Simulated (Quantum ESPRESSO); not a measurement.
# LiH (Fm-3m): what a setting does to the phonons

Which settings are enough for the phonons of LiH (Fm-3m)?

Method: DFT LDA, scalar-relativistic, plane waves, PseudoDojo norm-conserving pseudopotentials, in Quantum ESPRESSO 7.5.

The database entry behind the starting cell differs from later determinations by our own check (the deuteride, about 0.2 % short), so it need not match the best structure at ambient conditions.

## Step 1: The structure

It takes space group Fm-3m (No. 225, cubic). Conventional cell: a = 4.074 Å, b = 4.074 Å, c = 4.074 Å, α = 90.00°, β = 90.00°, γ = 90.00°. Nearest to Li lie 6 H at 2.04 Å. Nearest to H lie 6 Li at 2.04 Å. Farther neighbours are not listed.

## Step 2: A probe with smearing

Before anything dear is run, a loose run with smearing shows whether this is a metal and how far the cell is from rest.

probe.in reads:

```
&control
   calculation = 'scf'
   prefix = 'x'
   outdir = './tmp'
   pseudo_dir = './pseudo'
   tprnfor = .true.
   tstress = .true.
   verbosity = 'high'
/
&system
   ibrav = 0
   nat = 2
   ntyp = 2
   ecutwfc = 74.0
   occupations = 'smearing'
   smearing = 'gaussian'
   degauss = 0.01
/
&electrons
   conv_thr = 1.0d-07
   mixing_beta = 0.7
   electron_maxstep = 100
/
ATOMIC_SPECIES
 Li      6.9400  Li.upf
 H       1.0080  H.upf
CELL_PARAMETERS angstrom
    -2.036750000    0.000000000    2.036750000
     0.000000000    2.036750000    2.036750000
    -2.036750000    2.036750000    0.000000000
ATOMIC_POSITIONS crystal
 Li     0.000000000   0.000000000   0.000000000
 H      0.500000000   0.500000000   0.500000000
K_POINTS automatic
 8 8 8 0 0 0
```

Launch:

```console
> OMP_NUM_THREADS=1 mpirun -n 4 pw.x -nk 4 -in probe.in > probe.out
```

The program printed:

```text
[banners, grids, parts of the stress and lines that vanish by symmetry left out]
Program PWSCF v.7.5
     Message from routine setup:
     using ibrav=0 with symmetry is DISCOURAGED, use correct ibrav instead
[...]
kinetic-energy cutoff     =      74.0000  Ry
     charge density cutoff     =     296.0000  Ry
     scf convergence threshold =      1.0E-07
[...]
Exchange-correlation= SLA  PW   NOGX NOGC
                           (   1   4   0   0   0   0   0)
[...]
48 Sym. Ops., with inversion, found
[...]
(     0          1          0      )
                  (     0          0          1      )
[...]
(  0.0000000  1.0000000  0.0000000 )
                  ( -0.0000000 -0.0000000  1.0000000 )
[...]
(     1          0         -1      )
                  (     0          0         -1      )
[...]
( -0.0000000 -1.0000000 -0.0000000 )
[...]
(     0          1         -1      )
                  (     0          1          0      )
[...]
( -1.0000000  0.0000000  0.0000000 )
                  (  0.0000000  1.0000000 -0.0000000 )
[...]
number of k points=    29  Gaussian smearing, width (Ry)=  0.0100
[...]
End of self-consistent calculation
[...]
the Fermi energy is     1.4755 ev
!    total energy              =     -15.44805757 Ry
[...]
convergence has been achieved in   4 iterations
[...]
atom    1 type  1   force =     0.00000000   -0.00000000    0.00000000
     atom    2 type  2   force =     0.00000000    0.00000000    0.00000000
[...]
Total force =     0.000000     Total SCF correction =     0.000000
[...]
total   stress  (Ry/bohr**3)                   (kbar)     P=      -41.00
[...]
XML data file, charge density, pseudopotentials, collected wavefunctions

   JOB DONE.
```

The job ended after 1.2 s (4 MPI ranks of Arm Neoverse V1, shared host; 4.5 s of CPU time).

Numbers from this step:

```yaml
volume_per_atom: 8.449 Å³
pressure: -4.1 GPa
gap_on_the_k_mesh: 2.660 eV
```

A gap of 2.7 eV opens on this mesh, so the crystal is taken as an insulator; the start stands at -4.1 GPa.

## Step 3: Relaxing the cell and atoms

The harmonic expansion starts where the forces on the atoms vanish, and stress shifts the frequencies, so cell and atoms are relaxed with tight thresholds.

relax.in reads:

```
&control
   calculation = 'vc-relax'
   prefix = 'x'
   outdir = './tmp'
   pseudo_dir = './pseudo'
   tprnfor = .true.
   tstress = .true.
   forc_conv_thr = 2.0d-05
   etot_conv_thr = 1.0d-07
   nstep = 40
/
&system
   ibrav = 0
   nat = 2
   ntyp = 2
   ecutwfc = 74.0
   occupations = 'fixed'
   nbnd = 4
/
&electrons
   conv_thr = 1.0d-11
   mixing_beta = 0.7
   electron_maxstep = 100
/
&ions
/
&cell
   press_conv_thr = 0.2
/
ATOMIC_SPECIES
 Li      6.9400  Li.upf
 H       1.0080  H.upf
CELL_PARAMETERS angstrom
    -2.036750000    0.000000000    2.036750000
     0.000000000    2.036750000    2.036750000
    -2.036750000    2.036750000    0.000000000
ATOMIC_POSITIONS crystal
 Li     0.000000000   0.000000000   0.000000000
 H      0.500000000   0.500000000   0.500000000
K_POINTS automatic
 10 10 10 0 0 0
```

Launch:

```console
> OMP_NUM_THREADS=1 mpirun -n 4 pw.x -nk 4 -in relax.in > relax.out
```

The program printed:

```text
[banners, grids, parts of the stress and lines that vanish by symmetry left out]
[banner, memory and clock lines left out]
Program PWSCF v.7.5

[...]
kinetic-energy cutoff     =      74.0000  Ry
     charge density cutoff     =     296.0000  Ry
     scf convergence threshold =      1.0E-11
[...]
energy convergence thresh.=      1.0E-07
     force convergence thresh. =      2.0E-05
     press convergence thresh. =      2.0E-01
     Exchange-correlation= SLA  PW   NOGX NOGC
                           (   1   4   0   0   0   0   0)
[...]
48 Sym. Ops., with inversion, found
[...]
number of k points=    47
[...]
End of self-consistent calculation
[...]
highest occupied, lowest unoccupied level (ev):     0.3799    3.0396
!    total energy              =     -15.44806684 Ry
[...]
convergence has been achieved in   6 iterations
[...]
atom    1 type  1   force =    -0.00000000   -0.00000000   -0.00000000
     atom    2 type  2   force =     0.00000000    0.00000000   -0.00000000
     Total force =     0.000000     Total SCF correction =     0.000000
[...]
total   stress  (Ry/bohr**3)                   (kbar)     P=      -41.11
[...]
number of bfgs steps    =   0
[...]
CELL_PARAMETERS (angstrom)
[...]
ATOMIC_POSITIONS (crystal)
Li               0.0000000000       -0.0000000000        0.0000000000
H                0.5000000000        0.5000000000        0.5000000000
[...]
New effective cutoffs (rho, wfc):  299.31   75.04
[...]
End of self-consistent calculation
[...]
highest occupied, lowest unoccupied level (ev):     0.4865    3.1285
!    total energy              =     -15.44868380 Ry
[...]
convergence has been achieved in   4 iterations
[...]
atom    1 type  1   force =    -0.00000000    0.00000000   -0.00000000
     atom    2 type  2   force =     0.00000000   -0.00000000    0.00000000
     Total force =     0.000000     Total SCF correction =     0.000000
[...]
total   stress  (Ry/bohr**3)                   (kbar)     P=      -35.27
[...]
number of bfgs steps    =   1
[...]
WARNING: bfgs curvature condition failed, Theta= 0.946
[...]
CELL_PARAMETERS (angstrom)
[...]
ATOMIC_POSITIONS (crystal)
Li              -0.0000000000       -0.0000000000        0.0000000000
H                0.5000000000        0.5000000000        0.5000000000
[...]
New effective cutoffs (rho, wfc):  305.73   76.65
[...]
End of self-consistent calculation
[...]
highest occupied, lowest unoccupied level (ev):     0.6525    3.2662
!    total energy              =     -15.44941013 Ry
[...]
convergence has been achieved in   5 iterations
[...]
atom    1 type  1   force =    -0.00000000   -0.00000000    0.00000000
     atom    2 type  2   force =     0.00000000    0.00000000    0.00000000
     Total force =     0.000000     Total SCF correction =     0.000000
[...]
total   stress  (Ry/bohr**3)                   (kbar)     P=      -25.59
[...]
number of bfgs steps    =   2
[...]
CELL_PARAMETERS (angstrom)
[...]
ATOMIC_POSITIONS (crystal)
[...]
New effective cutoffs (rho, wfc):  315.75   79.17
[...]
End of self-consistent calculation
[...]
Total force =     0.000000     Total SCF correction =     0.000000
[...]
total   stress  (Ry/bohr**3)                   (kbar)     P=       -8.72
[...]
number of bfgs steps    =   3
[...]
CELL_PARAMETERS (angstrom)
[...]
ATOMIC_POSITIONS (crystal)
[...]
New effective cutoffs (rho, wfc):  320.87   80.45
[...]
End of self-consistent calculation
[...]
highest occupied, lowest unoccupied level (ev):     1.0517    3.5938
!    total energy              =     -15.45008388 Ry
[...]
convergence has been achieved in   5 iterations
[...]
atom    1 type  1   force =     0.00000000    0.00000000   -0.00000000
     atom    2 type  2   force =    -0.00000000   -0.00000000    0.00000000
     Total force =     0.000000     Total SCF correction =     0.000000
[...]
total   stress  (Ry/bohr**3)                   (kbar)     P=        0.77
[...]
number of bfgs steps    =   4
[...]
CELL_PARAMETERS (angstrom)
[...]
ATOMIC_POSITIONS (crystal)
[...]
New effective cutoffs (rho, wfc):  320.45   80.34
[...]
End of self-consistent calculation
[...]
highest occupied, lowest unoccupied level (ev):     1.0407    3.5849
!    total energy              =     -15.45008437 Ry
[...]
convergence has been achieved in   4 iterations
[...]
atom    1 type  1   force =    -0.00000000   -0.00000000   -0.00000000
     atom    2 type  2   force =     0.00000000    0.00000000    0.00000000
     Total force =     0.000000     Total SCF correction =     0.000000
[...]
total   stress  (Ry/bohr**3)                   (kbar)     P=       -0.02
[...]
number of bfgs steps    =   5
[...]
small trust_radius: resetting bfgs history
[...]
CELL_PARAMETERS (angstrom)
[...]
ATOMIC_POSITIONS (crystal)
[...]
New effective cutoffs (rho, wfc):  320.46   80.35
[...]
End of self-consistent calculation
[...]
highest occupied, lowest unoccupied level (ev):     1.0407    3.5849
!    total energy              =     -15.45008437 Ry
[...]
convergence has been achieved in   1 iterations
[...]
atom    1 type  1   force =     0.00000000    0.00000000    0.00000000
     atom    2 type  2   force =    -0.00000000   -0.00000000   -0.00000000
     Total force =     0.000000     Total SCF correction =     0.000000
[...]
total   stress  (Ry/bohr**3)                   (kbar)     P=       -0.02
[...]
bfgs converged in   7 scf cycles and   6 bfgs steps
[...]
End of BFGS Geometry Optimization
     Final enthalpy           =     -15.4500843746 Ry
     File ./tmp/x.bfgs deleted, as requested
[...]
CELL_PARAMETERS (angstrom)
[...]
ATOMIC_POSITIONS (crystal)
Li              -0.0000000000       -0.0000000000        0.0000000000
H                0.5000000000        0.5000000000        0.5000000000
[...]
Final scf calculation at the relaxed structure.
[...]
kinetic-energy cutoff     =      74.0000  Ry
     charge density cutoff     =     296.0000  Ry
     scf convergence threshold =      1.0E-13
[...]
press convergence thresh. =      2.0E-01
     Exchange-correlation= SLA  PW   NOGX NOGC
                           (   1   4   0   0   0   0   0)
[...]
48 Sym. Ops., with inversion, found
[...]
number of k points=    47
[...]
End of self-consistent calculation
[...]
highest occupied, lowest unoccupied level (ev):     1.0407    3.5849
!    total energy              =     -15.45007001 Ry
[...]
convergence has been achieved in   8 iterations
[...]
atom    1 type  1   force =    -0.00000000   -0.00000000   -0.00000000
     atom    2 type  2   force =     0.00000000    0.00000000    0.00000000
     Total force =     0.000000     Total SCF correction =     0.000000
[...]
total   stress  (Ry/bohr**3)                   (kbar)     P=       -0.41
[...]
XML data file, charge density, pseudopotentials, collected wavefunctions
```

Wall time 5.2 s (4 MPI ranks); 20 s of CPU time.

Step by step:

| step | energy less that of the first step (eV) | largest force (eV/Å) | pressure (GPa) | volume (Å³) |
| --- | --- | --- | --- | --- |
| 1 | 0.0000 | 0.0000 | -4.11 | 16.90 |
| 2 | -0.0084 | 0.0000 | -3.53 | 16.55 |
| 3 | -0.0183 | 0.0000 | -2.56 | 16.03 |
| 4 | -0.0265 | 0.0000 | -0.87 | 15.27 |
| 5 | -0.0274 | 0.0000 | 0.08 | 14.91 |
| 6 | -0.0274 | 0.0000 | 0.00 | 14.94 |
| 7 | -0.0274 | 0.0000 | 0.00 | 14.94 |
| 8 | -0.0273 | 0.0000 | -0.04 | 14.94 |

| conventional cell, symmetrised | before | after | change |
| --- | --- | --- | --- |
| a (Å) | 4.074 | 3.909 | -4.0 % |
| b (Å) | 4.074 | 3.909 | -4.0 % |
| c (Å) | 4.074 | 3.909 | -4.0 % |
| volume (Å³/atom) | 8.45 | 7.47 | -11.6 % |

The relaxed structure:

```
CELL_PARAMETERS angstrom
-1.95465 0.00000 1.95465
0.00000 1.95465 1.95465
-1.95465 1.95465 0.00000
ATOMIC_POSITIONS crystal
Li 0.00000 0.00000 0.00000
H 0.50000 0.50000 0.50000
```

The last row of the table of steps is pw.x's closing run on a basis chosen anew for the final cell, so its energy can jump.

Read from the output:

* volume per atom: 7.468 Å³
* pressure: -0.04100 GPa
* gap on the k-mesh: 2.544 eV

The volume changes by -11.6 % from the cell with which this run began.

## Step 4: Ground state

Perturbation theory inherits every error of the wavefunctions, so the threshold is set near the limit of the arithmetic. With a gap, occupations are fixed, which also allows the response to an electric field.

scf.in reads:

```
&control
   calculation = 'scf'
   prefix = 'x'
   outdir = './tmp'
   pseudo_dir = './pseudo'
   tprnfor = .true.
   tstress = .true.
/
&system
   ibrav = 0
   nat = 2
   ntyp = 2
   ecutwfc = 74.0
   occupations = 'fixed'
   nbnd = 4
/
&electrons
   conv_thr = 1.0d-12
   mixing_beta = 0.7
   electron_maxstep = 100
/
ATOMIC_SPECIES
 Li      6.9400  Li.upf
 H       1.0080  H.upf
CELL_PARAMETERS angstrom
    -1.954647871    0.000000000    1.954647871
     0.000000000    1.954647871    1.954647871
    -1.954647871    1.954647871    0.000000000
ATOMIC_POSITIONS crystal
 Li     0.000000000   0.000000000   0.000000000
 H      0.500000000   0.500000000   0.500000000
K_POINTS automatic
 12 12 12 0 0 0
```

Launch:

```console
> OMP_NUM_THREADS=1 mpirun -n 4 pw.x -nk 4 -in scf.in > scf.out
```

The program printed:

```text
[banners, grids, parts of the stress and lines that vanish by symmetry left out]
[banner, memory and clock lines left out]
Program PWSCF v.7.5

[...]
kinetic-energy cutoff     =      74.0000  Ry
     charge density cutoff     =     296.0000  Ry
     scf convergence threshold =      1.0E-12
[...]
Exchange-correlation= SLA  PW   NOGX NOGC
                           (   1   4   0   0   0   0   0)
[...]
48 Sym. Ops., with inversion, found
[...]
number of k points=    72
[...]
End of self-consistent calculation
[...]
highest occupied, lowest unoccupied level (ev):     1.0406    3.5849
!    total energy              =     -15.45007258 Ry
[...]
convergence has been achieved in   8 iterations
[...]
atom    1 type  1   force =     0.00000000   -0.00000000   -0.00000000
     atom    2 type  2   force =    -0.00000000    0.00000000    0.00000000
     Total force =     0.000000     Total SCF correction =     0.000000
[...]
total   stress  (Ry/bohr**3)                   (kbar)     P=       -0.43
[...]
XML data file, charge density, pseudopotentials, collected wavefunctions
```

Run time: 1.8 s. Hardware: 4 MPI ranks; 6.9 s of CPU time.

Numbers from this step:

```
pressure : -0.04300 GPa
```

The cell stands at -0.043 GPa, close enough for phonons.

[end of part 1 of 8]

[Host names and launcher messages were left out of these logs when they were recorded.]

[Logs are printed without paths, hosts, clocks, repeated set-up lines and the standing remarks that a program may print on its own settings, such as how far it seeks lower states.]

[Hosts, paths, dates, database ids (printed as entryN), source tags and the programs' standing remarks are cut or masked in the printed files.]
